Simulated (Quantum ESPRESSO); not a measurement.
# NaBi (P4/mmm): zone-centre phonons, part 2 of 2

Which modes does NaBi (P4/mmm) have at the zone centre?

Quantum ESPRESSO 7.5; DFT LDA, scalar-relativistic, plane waves, PseudoDojo norm-conserving pseudopotentials.

So far. Step 2 (A probe with smearing): No gap opens on this mesh, so smearing is kept; the start stands at -1.9 GPa. Step 4 (Self-consistent run for the response): The cell stands at -3.3e-4 GPa, close enough for phonons. The relaxed cell has a = 3.360, c = 4.713 Å (conventional setting).

## 5. Zone-centre response

At q = 0 one unit cell holds all displacements; symmetry groups them into irreducible representations that are solved one by one. With smeared occupations no response to a homogeneous field can be asked.

Contents of ph.in:

```
phonons
 &inputph
    prefix='x',
    outdir='./tmp',
    fildyn='g.dyn',
    tr2_ph=1.0d-18,
    alpha_mix(1)=0.4,
    nmix_ph=8,
 /
0.000000000000 0.000000000000 0.000000000000
```

On the command line:

```bash
OMP_NUM_THREADS=1 mpirun -n 4 ph.x -nk 4 -in ph.in > ph.out
```

The log of the run:

```text
[banners, grids, parts of the stress and lines that vanish by symmetry left out]
[banner, memory and clock lines left out]
Program PHONON v.7.5

     ./tmp/x.save/

     IMPORTANT: XC functional enforced from input :
     Exchange-correlation= PW
                           (   1   4   0   0   0   0   0)
     Any further DFT definition will be discarded
     Please, verify this is what you really want

     G-vector sticks info

     Reading collected, re-writing distributed wavefunctions in ./tmp/

     Number and degeneracy of irreps per q-point
       N         xq(1)         xq(2)         xq(3)   N irreps
       1   0.000000000   0.000000000   0.000000000       4
        1   1   2   2

     Calculation of q =    0.0000000   0.0000000   0.0000000

     phonons

     bravais-lattice index     =            6
     lattice parameter (alat)  =       6.3499  a.u.
     unit-cell volume          =     359.0885 (a.u.)^3
     number of atoms/cell      =            2
     number of atomic types    =            2
     kinetic-energy cut-off    =      88.0000  Ry
     charge density cut-off    =     352.0000  Ry
     convergence threshold     =      1.0E-18
     beta                      =       0.4000
     number of iterations used =            8
     Exchange-correlation= PW
                           (   1   4   0   0   0   0   0)

     celldm(1)=    6.34993  celldm(2)=    0.00000  celldm(3)=    1.40247
     celldm(4)=    0.00000  celldm(5)=    0.00000  celldm(6)=    0.00000

     crystal axes: (cart. coord. in units of alat)
               a(1) = (  1.0000  0.0000  0.0000 )
               a(2) = (  0.0000  1.0000  0.0000 )
               a(3) = (  0.0000  0.0000  1.4025 )

     reciprocal axes: (cart. coord. in units 2 pi/alat)
               b(1) = (  1.0000  0.0000  0.0000 )
               b(2) = (  0.0000  1.0000  0.0000 )
               b(3) = (  0.0000  0.0000  0.7130 )

     Atoms inside the unit cell:

     Cartesian axes

     site n.  atom      mass           positions (alat units)
        1  Na     22.9898   tau(    1) = (    0.50000    0.50000    0.70124  )
        2  Bi    208.9804   tau(    2) = (    0.00000    0.00000    0.00000  )

     Computing dynamical matrix for
                    q = (   0.0000000   0.0000000   0.0000000 )

     17 Sym.Ops. (with q -> -q+G )

     G cutoff =  359.5180  (  40049 G-vectors)     FFT grid: ( 40, 40, 54)

     number of k points=    84  Marzari-Vanderbilt smearing, width (Ry)=  0.0200
                       cart. coord. in units 2pi/alat
        k(    1) = (   0.0000000   0.0000000   0.0000000), wk =   0.0033333
        k(    2) = (   0.0000000   0.0000000   0.1188376), wk =   0.0066667
        k(    3) = (   0.0000000   0.0000000   0.2376752), wk =   0.0066667
        [... further k-points left out ...]

     PseudoPot. # 1 for Na read from file:
     ./pseudo/Na.upf
     Pseudo is Norm-conserving, Zval =  9.0
     Using radial grid of 1968 points,  4 beta functions with:
                l(1) =   0
                l(2) =   0
                l(3) =   1
                l(4) =   1

     PseudoPot. # 2 for Bi read from file:
     ./pseudo/Bi.upf
     Pseudo is Norm-conserving + core correction, Zval = 15.0
     Using radial grid of 1454 points,  6 beta functions with:
                l(1) =   0
                l(2) =   0
                l(3) =   1
                l(4) =   1
                l(5) =   2
                l(6) =   2

     Mode symmetry, D_4h(4/mmm) point group:

     Atomic displacements:
     There are    4 irreducible representations

     Representation     1      1 modes -  To be done

     Representation     2      1 modes -  To be done

     Representation     3      2 modes -  To be done

     Representation     4      2 modes -  To be done

     Alpha used in Ewald sum =   2.8000

     Representation #   1 mode #   1

     Self-consistent Calculation
      iter #   1   av.it.:   6.8
      thresh= 1.000E-02 alpha_mix =  0.400 |ddv_scf|^2 =  1.982E-05
      iter #   2   av.it.:   9.9
      thresh= 4.452E-04 alpha_mix =  0.400 |ddv_scf|^2 =  1.334E-06
      iter #   3   av.it.:  10.2
      thresh= 1.155E-04 alpha_mix =  0.400 |ddv_scf|^2 =  1.537E-07
      iter #   4   av.it.:  10.0
      thresh= 3.921E-05 alpha_mix =  0.400 |ddv_scf|^2 =  3.704E-09
      iter #   5   av.it.:  10.7
      thresh= 6.086E-06 alpha_mix =  0.400 |ddv_scf|^2 =  1.765E-11
      iter #   6   av.it.:  10.2
      thresh= 4.201E-07 alpha_mix =  0.400 |ddv_scf|^2 =  1.650E-12
      iter #   7   av.it.:  10.4
      thresh= 1.284E-07 alpha_mix =  0.400 |ddv_scf|^2 =  1.932E-14
      iter #   8   av.it.:  10.9
      thresh= 1.390E-08 alpha_mix =  0.400 |ddv_scf|^2 =  5.694E-17
      iter #   9   av.it.:  10.5
      thresh= 7.546E-10 alpha_mix =  0.400 |ddv_scf|^2 =  1.262E-17
      iter #  10   av.it.:  11.2
      thresh= 3.552E-10 alpha_mix =  0.400 |ddv_scf|^2 =  4.456E-20

     End of self-consistent calculation

     Convergence has been achieved

     Representation #   2 mode #   2

     Self-consistent Calculation
      iter #   1   av.it.:   7.3
      thresh= 1.000E-02 alpha_mix =  0.400 |ddv_scf|^2 =  5.145E-05
      iter #   2   av.it.:  10.0
      thresh= 7.173E-04 alpha_mix =  0.400 |ddv_scf|^2 =  2.328E-07
      iter #   3   av.it.:  10.0
      thresh= 4.825E-05 alpha_mix =  0.400 |ddv_scf|^2 =  1.911E-08
      iter #   4   av.it.:  10.6
      thresh= 1.382E-05 alpha_mix =  0.400 |ddv_scf|^2 =  2.773E-10
[...]
End of self-consistent calculation

     Convergence has been achieved

     Representation #   3 modes #   3   4

     Self-consistent Calculation
[...]
End of self-consistent calculation

     Convergence has been achieved

     Representation #   4 modes #   5   6

     Self-consistent Calculation
[...]
iter #   3   av.it.:  10.5
      thresh= 6.054E-05 alpha_mix =  0.400 |ddv_scf|^2 =  1.015E-09
      iter #   4   av.it.:  11.4
      thresh= 3.186E-06 alpha_mix =  0.400 |ddv_scf|^2 =  8.404E-11
      iter #   5   av.it.:  11.4
      thresh= 9.168E-07 alpha_mix =  0.400 |ddv_scf|^2 =  1.185E-12
      iter #   6   av.it.:  10.7
      thresh= 1.089E-07 alpha_mix =  0.400 |ddv_scf|^2 =  1.771E-13
      iter #   7   av.it.:  11.4
      thresh= 4.209E-08 alpha_mix =  0.400 |ddv_scf|^2 =  9.900E-16
      iter #   8   av.it.:  11.9
      thresh= 3.146E-09 alpha_mix =  0.400 |ddv_scf|^2 =  4.058E-18
      iter #   9   av.it.:  11.4
      thresh= 2.015E-10 alpha_mix =  0.400 |ddv_scf|^2 =  7.228E-19

     End of self-consistent calculation

     Convergence has been achieved

     Number of q in the star =    1
     List of q in the star:
          1   0.000000000   0.000000000   0.000000000

     Diagonalizing the dynamical matrix

     q = (    0.000000000   0.000000000   0.000000000 )

 **************************************************************************
     freq (    1) =       0.180368 [THz] =       6.016425 [cm-1]
     freq (    2) =       0.180368 [THz] =       6.016425 [cm-1]
     freq (    3) =       0.218025 [THz] =       7.272537 [cm-1]
     freq (    4) =       3.292831 [THz] =     109.837025 [cm-1]
     freq (    5) =       3.292831 [THz] =     109.837025 [cm-1]
     freq (    6) =       5.051928 [THz] =     168.514170 [cm-1]
 **************************************************************************

     Mode symmetry, D_4h(4/mmm) point group:

     freq (   1-   2) =          6.0  [cm-1]   --> E_u  X_5' M_5'  I
     freq (   3-   3) =          7.3  [cm-1]   --> A_2u X_4' M_4'  I
     freq (   4-   5) =        109.8  [cm-1]   --> E_u  X_5' M_5'  I
     freq (   6-   6) =        168.5  [cm-1]   --> A_2u X_4' M_4'  I
```

The job ended after 6.2 min (4 MPI ranks of Arm Neoverse V1, shared host; 25 min of CPU time).

Read from the output:

```yaml
largest_acoustic_frequency_at_the_zone_centre_before_the_sum_rule: 7.27 cm⁻¹
highest_optical_zone_centre_mode_no_lo_to_term: 168.5 cm⁻¹
lowest_optical_zone_centre_mode: 109.8 cm⁻¹
```

The acoustic modes at Γ come out as far as 7.3 cm⁻¹ from zero, where they should vanish, a small numerical error.

## 6. Zone-centre analysis

A rigid shift of the crystal must cost nothing, but grids and finite bases break this; the acoustic sum rule is imposed before the matrix is diagonalised again.

Contents of dynmat.in:

```
 &input
    fildyn='g.dyn',
    asr='crystal',
    fileig='dynmat.eig',
 /
```

On the command line:

```bash
dynmat.x -in dynmat.in > dynmat.out
```

The log of the run:

```text
[banner, memory and clock lines left out]
Program DYNMAT v.7.5

     Reading Dynamical Matrix from file g.dyn
     ...Force constants read
     ...epsilon and Z* not read (not found on file)
     Acoustic Sum Rule: || Z*(ASR) - Z*(orig)|| =    0.000000E+00
     Acoustic Sum Rule: ||dyn(ASR) - dyn(orig)||=    1.093760E-03
     A direction for q was not specified:TO-LO splitting will be absent

     Polarizability (A^3 units)
     multiply by 1.000000 for Clausius-Mossotti correction
         0.000000    0.000000    0.000000
         0.000000    0.000000    0.000000
         0.000000    0.000000    0.000000

     IR activities are in (D/A)^2/amu units

# mode   [cm-1]    [THz]      IR
    1     -0.00   -0.0000    0.0000
    2      0.00    0.0000    0.0000
    3      0.00    0.0000    0.0000
    4    108.82    3.2623    0.0000
    5    108.82    3.2623    0.0000
    6    167.55    5.0230    0.0000
```

Run time: 0.45 s. Hardware: 1 thread.

Numbers from this step:

```yaml
highest_optical_zone_centre_mode_no_lo_to_term: 167.6 cm⁻¹
lowest_optical_zone_centre_mode: 108.8 cm⁻¹
```

Unit eigenvectors of the mass-weighted matrix after the sum rule; no LO-TO term. Modes at Γ, with each element's share of the kinetic energy:

```
mode  frequency (cm⁻¹)  symmetry  Na %  Bi %
   1               0.0  acoustic    10    90
   2               0.0  acoustic    10    90
   3               0.0  acoustic    10    90
   4             108.8        Eu    90    10
   5             108.8        Eu    90    10
   6             167.6       A2u    90    10
```

Displacements in mode 4 (108.8 cm⁻¹), the largest set to 1:
```
Na1  0.00  1.00  0.00
Bi2  0.00 -0.11  0.00
```

Displacements in mode 6 (167.6 cm⁻¹), the largest set to 1:
```
Na1  0.00  0.00  1.00
Bi2  0.00  0.00 -0.11
```

The rule also moves an optical mode by 1.0 cm⁻¹.

## 7. Sum rules set otherwise (asr no)

Without the rule the raw error of the acoustic modes shows.

Contents of dynmat.in:

```
 &input
    fildyn='g.dyn',
    asr='no',
    fileig='dynmat.eig',
 /
```

On the command line:

```bash
dynmat.x -in dynmat.in > dynmat.out
```

The log of the run:

```text
[banner, memory and clock lines left out]
Program DYNMAT v.7.5

     Reading Dynamical Matrix from file g.dyn
     ...Force constants read
     ...epsilon and Z* not read (not found on file)
     A direction for q was not specified:TO-LO splitting will be absent

     Polarizability (A^3 units)
     multiply by 1.000000 for Clausius-Mossotti correction
         0.000000    0.000000    0.000000
         0.000000    0.000000    0.000000
         0.000000    0.000000    0.000000

     IR activities are in (D/A)^2/amu units

# mode   [cm-1]    [THz]      IR
    1      6.02    0.1804    0.0000
    2      6.02    0.1804    0.0000
    3      7.27    0.2180    0.0000
    4    109.84    3.2928    0.0000
    5    109.84    3.2928    0.0000
    6    168.51    5.0519    0.0000
```

Elapsed: 0.45 s, on 1 thread.

Read from the output:

| Item | Value |
| --- | --- |
| highest optical zone-centre mode (no LO-TO term) | 168.5 cm⁻¹ |
| lowest optical zone-centre mode | 109.8 cm⁻¹ |

Zone-centre frequencies as printed; negative means imaginary. Modes:

| mode | frequency (cm⁻¹) |
| --- | --- |
| 1 | 6.02 |
| 2 | 6.02 |
| 3 | 7.27 |
| 4 | 109.8 |
| 5 | 109.8 |
| 6 | 168.5 |

Against the first rule no mode moves by more than 7.3 cm⁻¹.

## 8. Sum rules set otherwise (asr simple)

The rule can be imposed in more than one way; the choices should agree where the raw error is small.

Contents of dynmat.in:

```
 &input
    fildyn='g.dyn',
    asr='simple',
    fileig='dynmat.eig',
 /
```

On the command line:

```bash
dynmat.x -in dynmat.in > dynmat.out
```

The log of the run:

```text
[banner, memory and clock lines left out]
Program DYNMAT v.7.5

     Reading Dynamical Matrix from file g.dyn
     ...Force constants read
     ...epsilon and Z* not read (not found on file)
     A direction for q was not specified:TO-LO splitting will be absent

     Polarizability (A^3 units)
     multiply by 1.000000 for Clausius-Mossotti correction
         0.000000    0.000000    0.000000
         0.000000    0.000000    0.000000
         0.000000    0.000000    0.000000

     IR activities are in (D/A)^2/amu units

# mode   [cm-1]    [THz]      IR
    1     -0.00   -0.0000    0.0000
    2     -0.00   -0.0000    0.0000
    3      0.00    0.0000    0.0000
    4    108.34    3.2479    0.0000
    5    108.34    3.2479    0.0000
    6    167.10    5.0095    0.0000
```

Run time: 0.45 s. Hardware: 1 thread.

Numbers from this step:

```yaml
highest_optical_zone_centre_mode_no_lo_to_term: 167.1 cm⁻¹
lowest_optical_zone_centre_mode: 108.3 cm⁻¹
```

Zone-centre frequencies as printed; negative means imaginary. Modes:

```csv
mode,frequency (cm⁻¹)
1,0
2,0
3,0
4,108.3
5,108.3
6,167.1
```

Against the first rule no mode moves by more than 0.5 cm⁻¹.

## 9. Summary of results

```
space group after relaxation                                           : P4/mmm
volume per atom                                                        : 26.6 Å³
highest optical zone-centre mode (no LO-TO term)                       : 167.6 cm⁻¹
lowest optical zone-centre mode                                        : 108.8 cm⁻¹
imaginary optical modes at the zone centre (no q mesh in this session) : none
```

**Reading.** At the LDA level the optical modes of NaBi (P4/mmm) at the zone centre run from 109 to 168 cm⁻¹. These are harmonic frequencies at zero temperature: anharmonic shifts and linewidths and thermal expansion are left out. Spin-orbit coupling is left out, which can matter for the heavy elements here. In a metal the frequencies hang on the k mesh and the smearing, most of all near Kohn anomalies. The structure comes from a database and need not be the phase that is stable at ambient conditions.

[Host names and launcher messages were left out of these logs when they were recorded.]

[Logs are printed without paths, hosts, clocks, repeated set-up lines and the standing remarks that a program may print on its own settings, such as how far it seeks lower states.]

[Hosts, paths, dates, database ids (printed as entryN), source tags and the programs' standing remarks are cut or masked in the printed files.]
